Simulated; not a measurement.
# Charge state +1 of H_i (bond centre, by F) in BaLiF3 (Pm-3m)

Aim: the structure, spin and electronic states of H_i (bond centre, by F) in BaLiF3 (Pm-3m) with charge +1. The model is a cell of 80 host atoms with 1 H put in.

Calculated with an electronic-structure code; plane-wave PAW DFT, PBEsol; relaxation and single points of a defect supercell at fixed charge in a uniform background.

## Step 1: Set-up

The cell holds 81 atoms: 16 Ba, 16 Li, 48 F and 1 H. Its edges and angles: a = 11.197 Å, b = 11.197 Å, c = 11.197 Å, α = 60.0°, β = 60.0°, γ = 60.0°. It derives from BaLiF3 (space group Pm-3m). Nearest the centre at fractional (0.438, 0.312, 0.812): H81 at 0.00 Å, F55 at 0.99 Å, Li14 at 0.99 Å, F49 at 2.21 Å, F77 at 2.21 Å, F40 at 2.21 Å, F8 at 2.21 Å, F26 at 2.97 Å. The cell carries charge +1.

Structure file:

```xyz
81
Lattice="0.0000 7.9172 7.9172 7.9172 0.0000 7.9172 7.9172 7.9172 0.0000" Properties=species:S:1:pos:R:3 pbc="T T T"
Ba    0.0000    0.0000    0.0000
Ba    3.9586    3.9586    3.9586
Li    1.9793    1.9793    1.9793
Li    5.9379    5.9379    5.9379
F     3.9586    1.9793    1.9793
F     0.0000    1.9793    1.9793
F     1.9793    1.9793    0.0000
F     1.9793    1.9793    3.9586
F     1.9793    0.0000    1.9793
F     1.9793    3.9586    1.9793
Ba    3.9586    3.9586    0.0000
Ba    7.9172    7.9172    3.9586
Li    5.9379    5.9379    1.9793
Li    9.8965    9.8965    5.9379
F     7.9172    5.9379    1.9793
F     3.9586    5.9379    1.9793
F     5.9379    5.9379    0.0000
F     5.9379    5.9379    3.9586
F     5.9379    3.9586    1.9793
F     5.9379    7.9172    1.9793
Ba    3.9586    0.0000    3.9586
Ba    7.9172    3.9586    7.9172
Li    5.9379    1.9793    5.9379
Li    9.8965    5.9379    9.8965
F     7.9172    1.9793    5.9379
F     3.9586    1.9793    5.9379
F     5.9379    1.9793    3.9586
F     5.9379    1.9793    7.9172
F     5.9379    0.0000    5.9379
F     5.9379    3.9586    5.9379
Ba    7.9172    3.9586    3.9586
Ba   11.8758    7.9172    7.9172
Li    9.8965    5.9379    5.9379
Li   13.8551    9.8965    9.8965
F    11.8758    5.9379    5.9379
F     7.9172    5.9379    5.9379
F     9.8965    5.9379    3.9586
F     9.8965    5.9379    7.9172
F     9.8965    3.9586    5.9379
F     9.8965    7.9172    5.9379
Ba    0.0000    3.9586    3.9586
Ba    3.9586    7.9172    7.9172
Li    1.9793    5.9379    5.9379
Li    5.9379    9.8965    9.8965
F     3.9586    5.9379    5.9379
F     0.0000    5.9379    5.9379
F     1.9793    5.9379    3.9586
F     1.9793    5.9379    7.9172
F     1.9793    3.9586    5.9379
F     1.9793    7.9172    5.9379
Ba    3.9586    7.9172    3.9586
Ba    7.9172   11.8758    7.9172
Li    5.9379    9.8965    5.9379
Li    9.8965   13.8551    9.8965
F     7.9172    9.8965    5.9379
F     3.9586    9.8965    5.9379
F     5.9379    9.8965    3.9586
F     5.9379    9.8965    7.9172
F     5.9379    7.9172    5.9379
F     5.9379   11.8758    5.9379
Ba    3.9586    3.9586    7.9172
Ba    7.9172    7.9172   11.8758
Li    5.9379    5.9379    9.8965
Li    9.8965    9.8965   13.8551
F     7.9172    5.9379    9.8965
F     3.9586    5.9379    9.8965
F     5.9379    5.9379    7.9172
F     5.9379    5.9379   11.8758
F     5.9379    3.9586    9.8965
F     5.9379    7.9172    9.8965
Ba    7.9172    7.9172    7.9172
Ba   11.8758   11.8758   11.8758
Li    9.8965    9.8965    9.8965
Li   13.8551   13.8551   13.8551
F    11.8758    9.8965    9.8965
F     7.9172    9.8965    9.8965
F     9.8965    9.8965    7.9172
F     9.8965    9.8965   11.8758
F     9.8965    7.9172    9.8965
F     9.8965   11.8758    9.8965
H     8.9069    9.8965    5.9379
```

Screening for the image-charge correction: ε∞ = 2.69, ε0 = 15.66, from a response run on this crystal (DFPT, PBEsol) at that run's own cell.

The cell's shortest repeat is 11.2 Å.

## Step 2: Relaxation, PBEsol

Random displacements of about 0.05 Å break the site symmetry at the start, so that the relaxation can reach a distorted minimum if there is one. Forces are taken at one point at (¼, ¼, ¼). The cell holds 1 electron fewer than the neutral one, with a uniform background that keeps it neutral on the whole.

File qp1.relax/input.yaml:

```yaml
crystal:
  lattice:
    - [0.0, 3.95861044, 3.95861044]
    - [3.95861044, 0.0, 3.95861044]
    - [3.95861044, 3.95861044, 0.0]
  atoms:
    - { symbol: Ba, position: [0.0, 0.0, 0.0] }
    - { symbol: Ba, position: [0.5, 0.5, 0.5] }
    - { symbol: Li, position: [0.25, 0.25, 0.25] }
    - { symbol: Li, position: [0.75, 0.75, 0.75] }
    - { symbol: F, position: [0.0, 0.5, 0.5] }
    - { symbol: F, position: [0.5, 0.0, 0.0] }
    - { symbol: F, position: [0.0, 0.0, 0.5] }
    - { symbol: F, position: [0.5, 0.5, 0.0] }
    - { symbol: F, position: [0.0, 0.5, 0.0] }
    - { symbol: F, position: [0.5, 0.0, 0.5] }
  supercell: [2, 2, 2]
  defects: [{ interstitial: { symbol: H, position: [0.4375, 0.3125, 0.8125] } }]
total_charge: 1
basis:
  ecutwfc: 420
  xc_grid: 2
hamiltonian:
  xc: pbesol
kpoints:
  mp_grid: { grid: [1, 1, 1], shift: [0.25, 0.25, 0.25] }
scf:
  occupations: { method: fixed }
  max_iter: 80
output:
  forces: true
  charged_corrections: { epsilon: 2.69, static_epsilon: 15.66 }
relax:
  f_tol: 0.02
  max_steps: 80
  random_displacement: { amplitude: 0.05, seed: 8342 }
checkpoint:
  write: "../qp1.relax.run"
  compress: false
  write_wavefunctions: true
  write_every: 100000
```

Launch:

```
$ dft run input.yaml --threads 4 --pin off --max-ram 7536MiB --backend cpu --events-out ev --progress --plain --runs-dir out
```

Numbers of over 12 decimals in the logs are rounded to 6 here.

The program printed:

```text
[... repeated set-up lines and file paths are left out, and long positions are rounded to six places ...]
Engine: dft, aarch64-unknown-linux-gnu
Pseudopotentials: kind: paw
Pseudopotential: Ba, paw, valence charge 10, recommended cutoff 420 eV (normal), Ba.paw
Pseudopotential: Li, paw, valence charge 3, recommended cutoff 420 eV (normal), Li.paw
Pseudopotential: F, paw, valence charge 7, recommended cutoff 420 eV (normal), F.paw
Pseudopotential: H, paw, valence charge 1, recommended cutoff 420 eV (normal), H.paw
Functional definition: PBEsol
  exchange = pbesol_x
  correlation = pbesol_c
Crystal: 81 atoms, lattice volume = 992.541 Å³
Basis set: ecut = 420 eV, 19579 PW (Γ), exchange–correlation on 150×150×150 points (8 copies of the dense FFT grid, shifted against one another)
Bands: 353, of which v1, the nominal top of the filled ones, is band 272 counted from 1 (271 counted from 0)
Symmetry: 1 space group operations
k-points: 1
Non-local potential: Ba, projectors of the file, l = 0: 3, l = 1: 2, l = 2: 2, l = 3: 2
Non-local potential: Li, projectors of the file, l = 0: 3, l = 1: 2, l = 2: 1
Non-local potential: F, projectors of the file, l = 0: 2, l = 1: 2, l = 2: 1
Non-local potential: H, projectors of the file, l = 0: 2, l = 1: 1
PAW form: soft (Blöchl's): semilocal exchange-correlation on the pseudo side does not see the compensation charge
PAW frozen core: Ba, regenerated for the run's functional, and the local potential with it (the file was generated under x = pbe(κ = 0.804, μ = 0.219515), c = pbe(β = 0.066725))
PAW frozen core: F, regenerated for the run's functional, and the local potential with it (the file was generated under x = pbe(κ = 0.804, μ = 0.219515), c = pbe(β = 0.066725))
PAW one-centre angular grid: Ba, 194 points (default); XC on 64 Gauss nodes
PAW one-centre angular grid: Li, 110 points (default); XC on 64 Gauss nodes
PAW one-centre angular grid: F, 110 points (default); XC on 64 Gauss nodes
PAW one-centre angular grid: H, 110 points (default); XC on 64 Gauss nodes
Initial density: superposition of atomic densities (neutral atoms scaled as one to the charged cell's electrons: chi_scale 0, normalization atom), corrected by the library's trained network
Initial wavefunctions: pseudopotential atomic-orbital guess
Functional: x = pbesol(κ = 0.804, μ = 0.123457), c = pbesol(β = 0.046)
SCF iter   1: F=—  HF=-135637.611229 eV  |F-HF|=—  |Δ(HF+E_count)|=         —  Δρ=1.19e-2  dr2=1.32e0  ethr=1.77e-3  ⟨swp⟩=5.0  Hψ=1027  notcnv=0  defer=78
preconditioner: auto → Resta (q_TF=auto, 2.468 Å⁻¹)  ε∞=3.3  [insulator: Δε(μ)=6.498 eV  Ē_g=17.461 eV  n_scr=258 (ndim 8)  ℏωp=26.7 eV  f_vac=0.000  ε∞_Penn≈3.3]
SCF iter   2: F=—  HF=-135637.210562 eV  |F-HF|=—  |Δ(HF+E_count)|=   4.01e-1  Δρ=4.00e-3  dr2=2.22e-1  ethr=2.43e-4  ⟨swp⟩=4.0  Hψ=644  notcnv=0  defer=79
SCF iter   3: F=—  HF=-135637.138612 eV  |F-HF|=—  |Δ(HF+E_count)|=   7.20e-2  Δρ=1.90e-3  dr2=6.05e-2  ethr=4.09e-5  ⟨swp⟩=4.0  Hψ=645  notcnv=0  defer=79
SCF iter   4: F=—  HF=-135637.113978 eV  |F-HF|=—  |Δ(HF+E_count)|=   2.46e-2  Δρ=4.73e-4  dr2=2.21e-3  ethr=1.11e-5  ⟨swp⟩=5.0  Hψ=751  notcnv=0  defer=79
SCF iter   5: F=—  HF=-135637.114978 eV  |F-HF|=—  |Δ(HF+E_count)|=   1.00e-3  Δρ=3.40e-4  dr2=6.36e-4  ethr=4.07e-7  ⟨swp⟩=3.0  Hψ=638  notcnv=0  defer=79
SCF iter   6: F=—  HF=-135637.114821 eV  |F-HF|=—  |Δ(HF+E_count)|=   1.57e-4  Δρ=6.21e-5  dr2=2.40e-5  ethr=1.17e-7  ⟨swp⟩=3.0  Hψ=537  notcnv=0  defer=79
SCF iter   7: F=-135637.114826 eV  HF=-135637.114827 eV  |F-HF|=1.17e-6  |Δ(HF+E_count)|=   6.59e-6  Δρ=1.94e-5  dr2=2.30e-6  ethr=1.84e-9  ⟨swp⟩=5.0  Hψ=1033  notcnv=0
SCF 1 converged in 7 iterations: F = -135637.114826 eV  dr2 = 2.30e-6
  greatest PAW one-centre occupation: 1.000 electrons in one spin orbital (limit 2), on the Li atom at site 63 (counted from 0), in its partial waves of l = 0
relax step   1: F+E_penalty+E_count = -135637.11482608 eV  Δ(F+E_penalty+E_count) = +0.000e0 eV  max|allowed force component| = 1.002e1 eV/Å  Δτ_max = 0.0000 Å  (7 SCF iters, dr2 threshold 1.00e-5 eV, accepted)
[... the SCF cycles and remarks between the steps are left out from here to the last step ...]
relax step   2: F+E_penalty+E_count = -135639.06934908 eV  Δ(F+E_penalty+E_count) = -1.955e0 eV  max|allowed force component| = 6.355e0 eV/Å  Δτ_max = 0.1955 Å  (6 SCF iters, dr2 threshold 1.00e-4 eV, accepted)
relax step   3: F+E_penalty+E_count = -135640.09801044 eV  Δ(F+E_penalty+E_count) = -1.029e0 eV  max|allowed force component| = 3.409e0 eV/Å  Δτ_max = 0.2000 Å  (5 SCF iters, dr2 threshold 1.00e-4 eV, accepted)
relax step   4: F+E_penalty+E_count = -135640.66625205 eV  Δ(F+E_penalty+E_count) = -5.682e-1 eV  max|allowed force component| = 9.710e-1 eV/Å  Δτ_max = 0.1568 Å  (5 SCF iters, dr2 threshold 1.00e-4 eV, accepted)
relax step   5: F+E_penalty+E_count = -135640.79325129 eV  Δ(F+E_penalty+E_count) = -1.270e-1 eV  max|allowed force component| = 4.488e-1 eV/Å  Δτ_max = 0.1571 Å  (5 SCF iters, dr2 threshold 7.65e-5 eV, accepted)
relax step   6: F+E_penalty+E_count = -135640.92546445 eV  Δ(F+E_penalty+E_count) = -1.322e-1 eV  max|allowed force component| = 1.047e0 eV/Å  Δτ_max = 0.1951 Å  (5 SCF iters, dr2 threshold 1.63e-5 eV, accepted)
relax step   7: F+E_penalty+E_count = -135641.10287240 eV  Δ(F+E_penalty+E_count) = -1.774e-1 eV  max|allowed force component| = 1.284e0 eV/Å  Δτ_max = 0.2000 Å  (5 SCF iters, dr2 threshold 1.00e-4 eV, accepted)
relax step   8: F+E_penalty+E_count = -135641.36308510 eV  Δ(F+E_penalty+E_count) = -2.602e-1 eV  max|allowed force component| = 6.700e-1 eV/Å  Δτ_max = 0.2000 Å  (6 SCF iters, dr2 threshold 1.00e-4 eV, accepted)
relax step   9: F+E_penalty+E_count = -135641.51201660 eV  Δ(F+E_penalty+E_count) = -1.489e-1 eV  max|allowed force component| = 6.246e-1 eV/Å  Δτ_max = 0.1951 Å  (6 SCF iters, dr2 threshold 1.00e-4 eV, accepted)
relax step  10: F+E_penalty+E_count = -135641.57823574 eV  Δ(F+E_penalty+E_count) = -6.622e-2 eV  max|allowed force component| = 6.211e-2 eV/Å  Δτ_max = 0.1363 Å  (5 SCF iters, dr2 threshold 1.00e-4 eV, accepted)
relax step  11: F+E_penalty+E_count = -135641.57826854 eV  Δ(F+E_penalty+E_count) = -3.281e-5 eV  max|allowed force component| = 6.063e-2 eV/Å  Δτ_max = 0.0000 Å  (5 SCF iters, accepted)
SCF iter   1: F=—  HF=-135641.580044 eV  |F-HF|=—  |Δ(HF+E_count)|=         —  Δρ=2.18e-3  dr2=8.62e-3  ethr=1.85e-5  ⟨swp⟩=5.0  Hψ=827  notcnv=0  defer=79
SCF iter   2: F=—  HF=-135641.579704 eV  |F-HF|=—  |Δ(HF+E_count)|=   3.40e-4  Δρ=1.11e-3  dr2=2.16e-3  ethr=1.58e-6  ⟨swp⟩=2.0  Hψ=604  notcnv=0  defer=79
SCF iter   3: F=—  HF=-135641.579898 eV  |F-HF|=—  |Δ(HF+E_count)|=   1.94e-4  Δρ=2.66e-4  dr2=3.76e-4  ethr=3.97e-7  ⟨swp⟩=3.0  Hψ=407  notcnv=0  defer=78
SCF iter   4: F=—  HF=-135641.579799 eV  |F-HF|=—  |Δ(HF+E_count)|=   9.89e-5  Δρ=4.03e-5  dr2=1.31e-5  ethr=6.91e-8  ⟨swp⟩=3.0  Hψ=526  notcnv=0  defer=73
SCF iter   5: F=—  HF=-135641.581036 eV  |F-HF|=—  |Δ(HF+E_count)|=   1.24e-3  Δρ=9.10e-6  dr2=6.44e-7  ethr=2.41e-9  ⟨swp⟩=2.0  Hψ=552  notcnv=0  defer=73
SCF iter   6: F=—  HF=-135641.581036 eV  |F-HF|=—  |Δ(HF+E_count)|=   1.37e-7  Δρ=6.69e-6  dr2=2.52e-7  ethr=1.84e-11  ⟨swp⟩=5.0  Hψ=1435  notcnv=0
SCF iter   7: F=-135641.581036 eV  HF=-135641.581036 eV  |F-HF|=0.00e0  |Δ(HF+E_count)|=   6.42e-8  Δρ=1.09e-6  dr2=8.21e-9  ethr=1.84e-11  ⟨swp⟩=4.0  Hψ=1136  notcnv=0
SCF 12 converged in 7 iterations: F = -135641.581036 eV  dr2 = 8.21e-9
relax step  12: F+E_penalty+E_count = -135641.58103634 eV  Δ(F+E_penalty+E_count) = -2.768e-3 eV  max|allowed force component| = 6.967e-3 eV/Å  Δτ_max = 0.0444 Å  (7 SCF iters, accepted)
NSCF: frozen V_eff on 1 k-points
the band table was solved once a step of the walk had ended and its energy, with any forces and stress, was formed, with the checks that follow a solve (1577 applications of the Hamiltonian). They found nothing against the state; [...]
SCF converged after 7 iterations
Free energy (F): -135641.581036 eV
Harris-Foulkes:  -135641.581036 eV  (|F-HF|=0.00e0)
Internal energy: -135641.581036 eV  (E = F + TS)
E sigma→0 (E₀):  -135641.581036 eV
Fermi energy:    5.079763 eV
--- Per-component energies (eV) ---
  E_band       = -2276.531148
  E_kinetic    = 13021.197441
  E_local      = -30262.531855  (includes V_loc(G=0)·N_el)
  E_nonlocal   = 3944.313206
  E_hartree    = 11145.953568
  E_xc         = -6671.614891
  E_vxc        = -7334.069948  (∫ρ·V_xc dr)
  E_paw        = -91855.802306  (= ΣΔE_a)
  E_vpaw       = -3937.445155  (= ΣTr[D̂ρ^β])
  E_aug_tail   = 0.097625  (compensation charges beyond the density's cutoff)
  E_ewald      = -34967.654002
  E_core_change = 4.460177  (= ΣΔE_core)
  E_smearing   = -0.000000  (= −TS)
  E_closure    = -0.000000  (closes the sum)
  E_deformation_potential = 18.345579  (in the stress; not in F)
  Σ components = -135641.581036   (vs F -135641.581036, Δ=0.00e0)
--- Forces (eV/Å), atoms counted from 1 ---
  atom   1  Ba     0.00062991    -0.00270279     0.00099679
  atom   2  Ba    -0.00551695     0.00127070     0.00104757
  [... 5 atoms left out ...]
  atom   8  F      0.00308409    -0.00053698    -0.00460145
  [... 5 atoms left out ...]
  atom  14  Li    -0.00525344     0.00144885     0.00063929
  [... 25 atoms left out ...]
  atom  40  F     -0.00057830    -0.00207289    -0.00100474
  [... 8 atoms left out ...]
  atom  49  F      0.00654790     0.00319135    -0.00143428
  [... 2 atoms left out ...]
  atom  52  Ba    -0.00026834     0.00038127    -0.00696691
  atom  53  Li     0.00343900     0.00105165    -0.00080888
  [... 1 atom left out ...]
  atom  55  F      0.00379054     0.00235452     0.00231206
  [... 15 atoms left out ...]
  atom  71  Ba     0.00051710     0.00253849    -0.00108829
  [... 5 atoms left out ...]
  atom  77  F      0.00198201    -0.00011065     0.00356967
  [... 3 atoms left out ...]
  atom  81  H     -0.00035885     0.00237998     0.00050088
  max |Σ_I F_I| component: 1.24e-5 eV/Å
--- Charged-cell corrections in eV (Makov–Payne, q = +1.000 e, ε = 15.660) ---
  F (periodic)     = -135641.581036  (uncorrected; the corrections below are reported, never added to it)
  E_corr1          = +0.133123  (monopole, q²α_M/2εL)
  F Makov-Payne    = -135641.447913  (F + E_corr1; no measured alignment; for a localised charge, not one spread in a band: unchecked)
  no potential alignment in this run, which stands beside a crystal: run the host's input off dft write-host-input, and read the two finished runs by dft place-levels (neither reads a slab, a wire or a sheet, whose cell leaves a vacuum)
--- Band table (eV) ---
  k-point 0: bands = ["-35.4089", "-35.0536", "-35.0491", "-34.9608", [... 345 left out ...] "16.4708", "16.5031", "16.5144", "16.5216"]
--- Relaxed structure (12 steps of the walk, 12 accepted, 0 SCFs on fresh bases) ---
  F+E_penalty+E_count = -135641.58103634 eV   max|allowed force component| = 6.967e-3 eV/Å
  atoms:
    - { symbol: Ba, position: [0.000144, -0.001573, 0.001546] }
    - { symbol: Ba, position: [0.244560, 0.250505, 0.252672] }
    [... 5 atoms left out ...]
    - { symbol: F, position: [0.247610, 0.257486, -0.003749] }
    [... 5 atoms left out ...]
    - { symbol: Li, position: [0.341553, 0.408194, 0.874407] }
    [... 25 atoms left out ...]
    - { symbol: F, position: [0.246622, 0.503228, 0.745568] }
    [... 8 atoms left out ...]
    - { symbol: F, position: [0.504444, 0.245075, -0.025515] }
    [... 2 atoms left out ...]
    - { symbol: Ba, position: [0.773237, 0.249686, 0.737625] }
    - { symbol: Li, position: [0.631412, 0.118411, 0.622664] }
    [... 1 atom left out ...]
    - { symbol: F, position: [0.503411, 0.246479, 0.770551] }
    [... 15 atoms left out ...]
    - { symbol: Ba, position: [0.499194, 0.505177, 0.495665] }
    [... 5 atoms left out ...]
    - { symbol: F, position: [0.492341, 0.502093, 0.751747] }
    [... 3 atoms left out ...]
    - { symbol: H, position: [0.505037, 0.244654, 0.872342] }
```

The job ended after 2.6 min (4 threads of Arm Neoverse V2, shared host; peak memory 2.2 GiB; 10 min of CPU time).

Step by step:

```csv
step,energy less that of the first step (eV),largest force component (eV/Å)
1,0.0000,10.0217
2,-1.9545,6.3549
3,-2.9832,3.4087
4,-3.5514,0.9710
5,-3.6784,0.4488
6,-3.8106,1.0474
7,-3.9880,1.2838
8,-4.2483,0.6700
9,-4.3972,0.6246
10,-4.4634,0.0621
11,-4.4634,0.0606
12,-4.4662,0.0070
```

The atoms that moved most (Å, from the sites as typed, ahead of the random displacement, the mean shift of all atoms taken out):

```csv
atom,dx,dy,dz,length
H81,-0.062,1.010,0.000,1.012
Li14,0.260,-0.268,0.000,0.373
F49,-0.239,-0.165,-0.002,0.291
F55,0.137,0.192,0.001,0.235
Ba41,-0.100,0.087,-0.183,0.227
Ba52,-0.099,0.088,0.183,0.226
F45,-0.053,-0.094,-0.001,0.107
F59,0.069,0.037,-0.001,0.078
```

The largest force component ends at 0.0070 eV/Å, within the tolerance of 0.02 eV/Å. The energy fell by 4.47 eV, counted from the randomly displaced start.

Neighbours of H81 at the end:

```csv
atom,distance (Å)
F55,1.139
F49,1.143
Li14,1.831
F8,2.458
F77,2.458
Ba41,2.617
Ba52,2.617
F60,3.059
F46,3.094
```

Among the atoms that came to bonding distance: F49–H81 1.14 Å (from 2.21).

(Continued in part 2 of 2.)

[Logs are printed without paths, hosts, clocks, repeated set-up lines and the standing remarks that a program may print on its own settings, such as how far it seeks lower states.]

[Hosts, paths, dates, database ids (printed as entryN), source tags and the programs' standing remarks are cut or masked in the printed files.]

[A defect's name tells the site on which it was built; relaxed atoms can leave that site.]

[For some hosts the program warned that the k-mesh of the response run may be too coarse for force constants and the static dielectric constant; such warnings are not shown here.]
